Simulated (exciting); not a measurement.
Consider ZnS (Wurtzite-2H), space group P6_3mc.

```xyz
4
Lattice="3.8110 0.0000 0.0000 -1.9055 3.3004 0.0000 0.0000 0.0000 6.2340" Properties=species:S:1:pos:R:3 pbc="T T T"
Zn    1.9055    1.1001    3.1170
Zn    0.0000    2.2003    0.0000
S     1.9055    1.1001    5.5171
S     0.0000    2.2003    2.4001
```

Absorber: atom 3, with 3 Zn at 2.31 Å and 1 Zn at 2.40 Å (distorted tetrahedral, site symmetry 3m). Method: exciting, all-electron LAPW+lo, LDA, exchange and screened direct term (singlet BSE), 4×4×2 shifted k points, 28 conduction bands, |G+q| up to 3 bohr⁻¹ (2.5 in the exchange term), full RPA screening with nempty = 55, Lorentzian half width 0.45 eV.

The database entry behind the starting cell differs from later determinations by our own check (about 0.4 % short), so it need not match the best structure at ambient conditions.

Question: What does the S L₂,₃ spectrum look like, and is there a bound core exciton?

Bound core exciton? Undecided on this mesh: the first bright state (over 5 % of the brightest) lies at 0.12 eV from the Kohn–Sham onset and at -1.08 eV from the lowest bare transition of its own mesh. Maxima (height): 3.0 eV (0.50), 4.3 eV (0.51), 5.6 eV (0.48), 7.2 eV (0.61), 9.9 eV (1.00), 11.0 eV (0.92) and 15.0 eV (0.86); 1 lower ones aren't listed.

Energy from the Kohn–Sham onset, core level to the lowest empty state found on the meshes used; Im ε in relative units:

```
E (eV)  Im ε
  -3.0  0.02
  -2.5  0.03
  -2.0  0.04
  -1.5  0.05
  -1.0  0.07
  -0.5  0.14
   0.0  0.32
   0.5  0.37
   1.0  0.41
   1.5  0.42
   2.0  0.39
   2.5  0.43
   3.0  0.50
   3.5  0.45
   4.0  0.48
   4.5  0.50
   5.0  0.45
   5.5  0.48
   6.0  0.46
   6.5  0.50
   7.0  0.60
   7.5  0.60
   8.0  0.61
   8.5  0.59
   9.0  0.61
   9.5  0.82
  10.0  0.99
  10.5  0.90
  11.0  0.92
  11.5  0.85
  12.0  0.77
  12.5  0.75
  13.0  0.76
  13.5  0.81
  14.0  0.82
  14.5  0.83
  15.0  0.86
  15.5  0.79
  16.0  0.72
  16.5  0.70
  17.0  0.64
  17.5  0.62
  18.0  0.64
  18.5  0.66
```

Binding energies aren't converged on 32 k points, and fine structure above the first lines is partly noise of the mesh. Exchange and the short-range direct term aren't converged in the kernel cutoff. The zero comes from the unshifted 5×5×2 ground-state mesh; it is exact only where the band minimum lies on that mesh. The conduction states carry no spin here, so the exchange coupling to the spinor core hole is only partly held. The Kohn–Sham onset, 151 eV, is no photon energy (tabulated edge of the element: 162.5 eV): the scale needs a rigid shift. No quasiparticle correction widens the gap or stretches the bands. Vibrations and energy-dependent lifetimes are left out. The structure is a published determination, not relaxed.

Wall times in the study that this comes from, which may hold more runs than are used here (exciting, LDA, LAPW, ZnS, 4 atoms), all on 2 MPI ranks of Arm Neoverse N1, shared host:

| run | k-mesh | empty bands | runs | wall time |
| --- | --- | --- | --- | --- |
| SCF | 5×5×2 | – | 2 | 46 s to 1.9 min each |
| core-level BSE | 4×4×2 | 28 | 1 | 37 min |

Each time is that of one step. Some steps read the files of earlier runs, which need not all be listed here.

[Banner, clock and machine lines of the logs are left out without a mark of their own.]

[Logs are printed without paths, hosts, clocks, repeated set-up lines and the standing remarks that a program may print on its own settings, such as how far it seeks lower states.]

[Hosts, paths, dates, database ids (printed as entryN), source tags and the programs' standing remarks are cut or masked in the printed files.]
